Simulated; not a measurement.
# Polarisability and absorbance of two-dimensional CrTe2 (model structure), part 2 of 2

Aim: how much light one layer of CrTe2 (model structure) absorbs, and at which energies. The cell was made here by substitution or stacking, whether or not such a phase is known.

DFT, PBE, plane-wave PAW, default files, scalar-relativistic, independent-particle optical response without local fields.

So far: The starting structure; Relaxation.

## (3) Ground state and bands

First the ground state: is it a metal or has it a gap?

This step: DFT, PBE, plane-wave PAW, default files, scalar-relativistic, ground state.

The cell differs from the one that the last finished run ended in (c 29.995 → 18.310 Å).

Contents of input.yaml:

```yaml
crystal:
  lattice:
    - [3.7023979136, 0.0, 0.0]
    - [-1.8511989568, 3.2063706481, 0.0]
    - [0.0, 0.0, 18.31]
  atoms:
    - { symbol: Te, position: [0.0, 0.0, 0.5903059216] }
    - { symbol: Te, position: [0.6666666667, 0.3333333333, 0.4096940784] }
    - { symbol: Cr, position: [0.3333333333, 0.6666666667, 0.5], spin: 3.0 }
magnetization:
  spin_polarized: true
kpoints:
  mp_grid: { grid: [8, 8, 1] }
  band_path:
    path:
      - [0.0, 0.0, 0.0]
      - [0.5, 0.0, 0.0]
      - [0.33333333, 0.33333333, 0.0]
      - [0.0, 0.0, 0.0]
    npoints: 20
scf:
  occupations: { method: fermi_dirac, width: 0.05 }
  n_extra_bands: 9
hamiltonian:
  xc: pbe
  pseudopotentials: { kind: paw }
output:
  forces: true
  stress: true
  populations: true
  write_bands: true
```

Command:

```console
dft run input.yaml --threads 4 --pin off --max-ram 8192MiB --backend cpu --events-out ev --progress --plain --runs-dir out
```

Numbers of over 12 decimals in the logs are rounded to 6 here.

What it wrote:

```text
[...]
Crystal: 3 atoms, lattice volume = 217.363 Å³
Basis set: ecut = 420 eV, 4237 PW (Γ), exchange–correlation on 50×50×250 points (8 copies of the dense FFT grid, shifted against one another)
Bands: 32, of which v1, the nominal top of the filled ones, is band 23 counted from 1 (22 counted from 0)
Symmetry: 12 space group operations
[...]
k-points: 10 of 64
[...]
Starting moments: Σ|m| = 3 μB on 1 of 3 sites
[...]
SCF iter   1: F=—  HF=-17338.854390 eV  |F-HF|=—  |Δ(HF+E_count)|=         —  Δρ=2.85e-2 (↑2.85e-2 ↓1.70e-2)  dr2=4.41e0  dr2_m=1.71e-1  M=2.242 μB ∫|m|=2.809 μB  β_m=0.30  ethr=3.10e-3  ⟨swp⟩=9.6  Hψ=3267  notcnv=0  defer=1
[...]
SCF iter   9: F=-17338.132781 eV  HF=-17338.132781 eV  |F-HF|=6.10e-9  |Δ(HF+E_count)|=   1.16e-7  Δρ=1.88e-6 (↑1.88e-6 ↓1.06e-6)  dr2=1.29e-8  dr2_m=3.09e-9  M=2.303 μB ∫|m|=3.391 μB  ethr=8.03e-11  ⟨swp⟩=11.1  Hψ=3091  notcnv=0
SCF 1 converged in 9 iterations: F = -17338.132781 eV  dr2 = 1.29e-8
[...]
NSCF: frozen V_eff on 61 k-points
SCF converged after 9 iterations
Magnetization: 2.3028 μB (24.1514 up, 21.8486 down)
Absolute magnetization: 3.3948 μB (∫|ρ↑−ρ↓|, with the PAW one-centre terms)
[...]
Per-site moments (μB) at R_I (Å): [(-0.160812, 1.114767), (-0.160812, 1.114767), (2.628637, 1.114767)]
Free energy (F): -17338.132781 eV
[...]
Internal energy: -17338.116470 eV  (E = F + TS)
E sigma→0 (E₀):  -17338.124626 eV
Entropy (-TS):   -0.016311 eV (-5.437 meV/atom)
Fermi energy:    0.297155 eV
[...]
--- Forces (eV/Å), atoms counted from 1 ---
  atom   1  Te    -0.00000000    -0.00000000     0.00172915
  atom   2  Te     0.00000000     0.00000000    -0.00172915
  atom   3  Cr     0.00000000     0.00000000     0.00000000
  max |Σ_I F_I| component: 2.89e-19 eV/Å
--- Stress (GPa, compression-positive) ---
       -0.001430      -0.000000       0.000000
       -0.000000      -0.001430      -0.000000
       -0.000000      -0.000000       0.004430
  P = ⅓ Tr σ = 0.0005 GPa (0.005 kbar)
--- Band table (eV; the first three rows and the last of 20) ---
  k-point 0 ↑: bands = [... 19 lower, -0.7361, -0.7361, -0.6912, -0.5330, 1.9070, 1.9070, 3.4171, 3.4171, ... 5 higher]
  k-point 1 ↑: bands = [... 19 lower, -1.0248, -0.8485, -0.6307, -0.3170, 1.0654, 1.6917, 2.4330, 3.2001, ... 5 higher]
  k-point 2 ↑: bands = [... 19 lower, -1.5781, -0.9802, -0.7832, -0.3638, 0.3062, 1.0902, 1.7888, 2.9404, ... 5 higher]
  k-point 9 ↓: bands = [... 19 lower, -2.1010, -1.2687, -1.2030, 2.1462, 2.5337, 2.5360, 2.7830, 3.2571, ... 5 higher]
--- Löwdin populations: 3 sites ---
  site symbol       q [e]    m [muB]
     0     Te     16.0916    -0.3058
     1     Te     16.0916    -0.3058
     2     Cr     13.6251     2.8990
  spilling = 0.004165 (of n_electrons = 46.000000)
```

The job ended after 2.3 s (4 threads of AMD EPYC 9R45, shared host; peak memory 0.8 GiB; 8.3 s of CPU time).

Read-outs, printed or worked out from the files:

```
free energy            : -17338.1328 eV
Fermi energy           : 0.2972 eV
magnetization          : 2.303 μB
absolute magnetization : 3.395 μB
site moments           : -0.1608, -0.1608, 2.629 μB
electrons              : 46
symmetry operations    : 12
gap on the path        : 0 eV
```

There are states at the Fermi level within the smearing, so the occupations stay smeared and the carriers get a Drude term.

Both spins together. The electronic bands at the labelled points (eV, zero at the Fermi level; # counts the bands kept):

```csv
point,#15,#16,#17,#18,#19,#20,#21,#22
Γ,-0.83,1.40,1.40,1.40,1.40,1.56,1.61,1.61
halfway,-0.71,-0.66,-0.07,0.01,0.79,1.19,1.49,2.25
M,-1.13,-0.61,-0.59,-0.49,-0.38,0.88,2.12,2.12
halfway,-1.57,-1.50,-0.63,-0.41,-0.28,1.54,1.56,2.04
K,-1.52,-1.52,-0.72,-0.28,-0.28,1.58,1.58,2.03
halfway,-0.92,-0.74,-0.62,-0.02,0.31,1.55,1.60,1.96
Γ,-0.83,1.40,1.40,1.40,1.40,1.56,1.61,1.61
```

## (4) Spectrum

With the density converged, the vertical transitions are summed over the zone.

This step: DFT, PBE, plane-wave PAW, default files, scalar-relativistic, independent-particle optical response without local fields.

input.yaml, the sections that differ from step 3:

```yaml
kpoints:
  mp_grid: { grid: [11, 11, 1] }
scf:
  occupations: { method: fermi_dirac, width: 0.05 }
output:
  optics:
    e_range: [0, 10]
    de: 0.05
    sigma: 0.05
    drude_damping: 0.1
    nscf_kmesh: { grid: [21, 21, 1] }
    bands: { spectra_wanted_up_to: 10 }
# crystal, magnetization, hamiltonian: as in step 3
```

What it wrote:

```text
[...]
Crystal: 3 atoms, lattice volume = 217.363 Å³
Basis set: ecut = 420 eV, 4237 PW (Γ)
Bands: 30, of which v1, the nominal top of the filled ones, is band 23 counted from 1 (22 counted from 0)
Symmetry: 12 space group operations
[...]
k-points: 16 of 121
[...]
Starting moments: Σ|m| = 3 μB on 1 of 3 sites
[...]
SCF iter   1: F=—  HF=-17338.835722 eV  |F-HF|=—  |Δ(HF+E_count)|=         —  Δρ=3.00e-2 (↑3.00e-2 ↓1.65e-2)  dr2=4.60e0  dr2_m=2.04e-1  M=2.168 μB ∫|m|=2.757 μB  β_m=0.30  ethr=3.10e-3  ⟨swp⟩=9.9  Hψ=4981  notcnv=0
[...]
SCF iter  12: F=-17338.145486 eV  HF=-17338.145486 eV  |F-HF|=7.28e-12  |Δ(HF+E_count)|=  4.00e-11  Δρ=3.06e-8 (↑3.06e-8 ↓2.01e-8)  dr2=1.91e-12  dr2_m=1.07e-12  M=2.431 μB ∫|m|=3.382 μB  ethr=1.00e-12  ⟨swp⟩=8.8  Hψ=3691  notcnv=0
SCF 1 converged in 12 iterations: F = -17338.145486 eV  dr2 = 1.91e-12
[...]
WARN: output.optics: on 10 of the rows wanted, those up to 10.000 eV, the energy-loss function is not bounded in the bands left out, and is left empty along some axis. In full: what the bands over the 54 summed would add to eps1, eps2 and the energy-loss function is held between a lower and an upper bound (9 Lanczos steps). eps1, eps2 and their loss function (loss_summed_bands) are given on every row as the summed ba [...]
SCF converged after 12 iterations
Magnetization: 2.4306 μB (24.2153 up, 21.7847 down)
Absolute magnetization: 3.3861 μB (∫|ρ↑−ρ↓|, with the PAW one-centre terms)
[...]
Per-site moments (μB) at R_I (Å): [(-0.140903, 1.114767), (-0.140903, 1.114767), (2.674229, 1.114767)]
Free energy (F): -17338.145486 eV
[...]
Internal energy: -17338.133072 eV  (E = F + TS)
E sigma→0 (E₀):  -17338.139279 eV
Entropy (-TS):   -0.012414 eV (-4.138 meV/atom)
Fermi energy:    0.320548 eV
[...]
--- Band table (eV; the first three rows and the last of 32) ---
  k-point 0 ↑: bands = [... 19 lower, -0.7475, -0.7475, -0.7058, -0.5443, 1.8776, 1.8776, 3.3990, 3.3990, ... 3 higher]
  k-point 1 ↑: bands = [... 19 lower, -0.9075, -0.8114, -0.5998, -0.4485, 1.3602, 1.7660, 2.7800, 3.2684, ... 3 higher]
  k-point 2 ↑: bands = [... 19 lower, -1.4468, -0.9458, -0.7163, -0.2241, 0.6013, 1.4289, 1.9327, 3.0439, ... 3 higher]
  k-point 15 ↓: bands = [... 19 lower, -2.2110, -1.2546, -1.1914, 2.2453, 2.5411, 2.5800, 2.8211, 3.2092, ... 3 higher]
```

Run time: 27 s. Hardware: 4 threads; peak memory 2.3 GiB.

Read-outs, printed or worked out from the files:

```
magnetization                                       : 2.431 μB
absolute magnetization                              : 3.386 μB
site moments                                        : -0.1409, -0.1409, 2.674 μB
strongest absorbance peak                           : 6.846 eV
peak absorbance                                     : 16.11 %
bands summed                                        : 54
spectra valid up to                                 : 15.04 eV
program's estimate of the k-sum error in Im epsilon : 0.5 %
electrons in the f-sum                              : 19.95
```

The absorbance of the free sheet, E ∥ x or y has structure finer than the step of the table below, so its rows give means over 0.5 eV, whole bins alone (the curve runs from 0.3 to 10 eV). Peaks (eV: height): 1.50: 13.3, 2.05: 14.5, 2.30: 15.5, 3.25: 13.5, 3.85: 13.5, 6.85: 16.1, 7.85: 14.5.

The absorbance of the free sheet, E ∥ x or y by photon energy; means over each step:

photon energy (eV), absorbance of the free sheet, E ∥ x or y (%) and a bar from the least value:
```
      1.0        4.4 
      1.5       10.1 ##################
      2.0       10.8 #####################
      2.5       11.1 ######################
      3.0       10.9 #####################
      3.5       12.1 #########################
      4.0       10.3 ###################
      4.5        9.3 ################
      5.0        7.0 #########
      5.5        5.8 #####
      6.0        8.1 ############
      6.5        8.6 #############
      7.0       12.4 ##########################
      7.5       11.9 ########################
      8.0       13.7 ##############################
      8.5       13.3 ############################
      9.0       10.0 ##################
      9.5        9.5 ################
```

The Im polarisability per area, E ∥ x or y has structure finer than the step of the table below, so its rows give means over 0.25 eV, whole bins alone (the curve runs from 0.3 to 10 eV). Peaks (eV: height): 0.650: 11.8, 1.500: 16.2, 2.050: 13.1, 2.300: 12.6, 3.200: 7.65, 6.850: 4.44.

The Im polarisability per area, E ∥ x or y by photon energy; means over each step:

```csv
photon energy (eV),"Im polarisability per area, E ∥ x or y (Å)"
0.50,11.8
0.75,9.67
1.00,6.28
1.25,9.50
1.50,13.3
1.75,8.43
2.00,10.5
2.25,10.8
2.50,7.22
2.75,6.03
3.00,6.27
3.25,7.25
3.50,6.11
3.75,5.69
4.00,4.88
4.25,3.11
4.50,3.97
4.75,3.31
5.00,2.21
5.25,1.91
5.50,1.76
5.75,1.79
6.00,2.49
6.25,2.22
6.50,2.24
6.75,3.18
7.00,3.14
7.25,2.62
7.50,2.98
7.75,3.05
8.00,3.15
8.25,3.04
8.50,2.97
8.75,2.30
9.00,1.95
9.25,1.68
9.50,1.78
9.75,1.78
```

Table of Re polarisability per area, E ∥ x or y by photon energy:

```csv
photon energy (eV),"Re polarisability per area, E ∥ x or y (Å)"
0.50,-13.0
0.75,-2.19
1.00,4.34
1.25,8.63
1.50,2.61
1.75,0.432
2.00,5.55
2.25,1.89
2.50,-1.89
2.75,-0.445
3.00,1.36
3.25,-0.669
3.50,-1.45
3.75,-1.39
4.00,-3.42
4.25,-1.32
4.50,-1.58
4.75,-1.39
5.00,-2.00
5.25,-0.812
5.50,-0.889
5.75,0.176
6.00,-0.00487
6.25,-0.0957
6.50,0.0159
6.75,1.35
7.00,-0.752
7.25,-0.524
7.50,-0.303
7.75,-0.304
8.00,-0.956
8.25,-1.23
8.50,-1.65
8.75,-1.99
9.00,-1.77
9.25,-1.76
9.50,-1.38
9.75,-1.71
10.00,-1.74
```

## (5) Outcome

```json
{
 "gap on the path": "0 eV",
 "strongest absorbance peak": "6.85 eV",
 "peak absorbance": "16.1 %"
}
```

At this level (PBE, independent particles) the CrTe2 sheet is metallic or nearly so and absorbs 13.4 % of green light at normal incidence. In the base run the highest peak of the absorbance, the carriers’ rise at the lowest energies apart, is 16.1 % of normally incident light, at 6.85 eV (E ∥ x, up to 10 eV). The carriers' damping of 0.1 eV is typed, not computed; it shapes the response at the lowest energies. Spin-orbit coupling is left out although heavy atoms are present. The magnetic state comes from one start and need not be the lowest. In the base run the cell is 18.3 Å high, and the in-plane polarisability is (ε − 1) times that height over 4π; a run in another cell uses its own height. The Fermi-Dirac width of 0.05 eV acts as an electron temperature of 580 K in the carriers' term. Besides steps told in other documents, this task had 1 run with a known fault of program or setting; those not told in a step above aren't shown.

[Logs are printed without paths, hosts, clocks, repeated set-up lines and the standing remarks that a program may print on its own settings, such as how far it seeks lower states.]

[Hosts, paths, dates, database ids (printed as entryN), source tags and the programs' standing remarks are cut or masked in the printed files.]
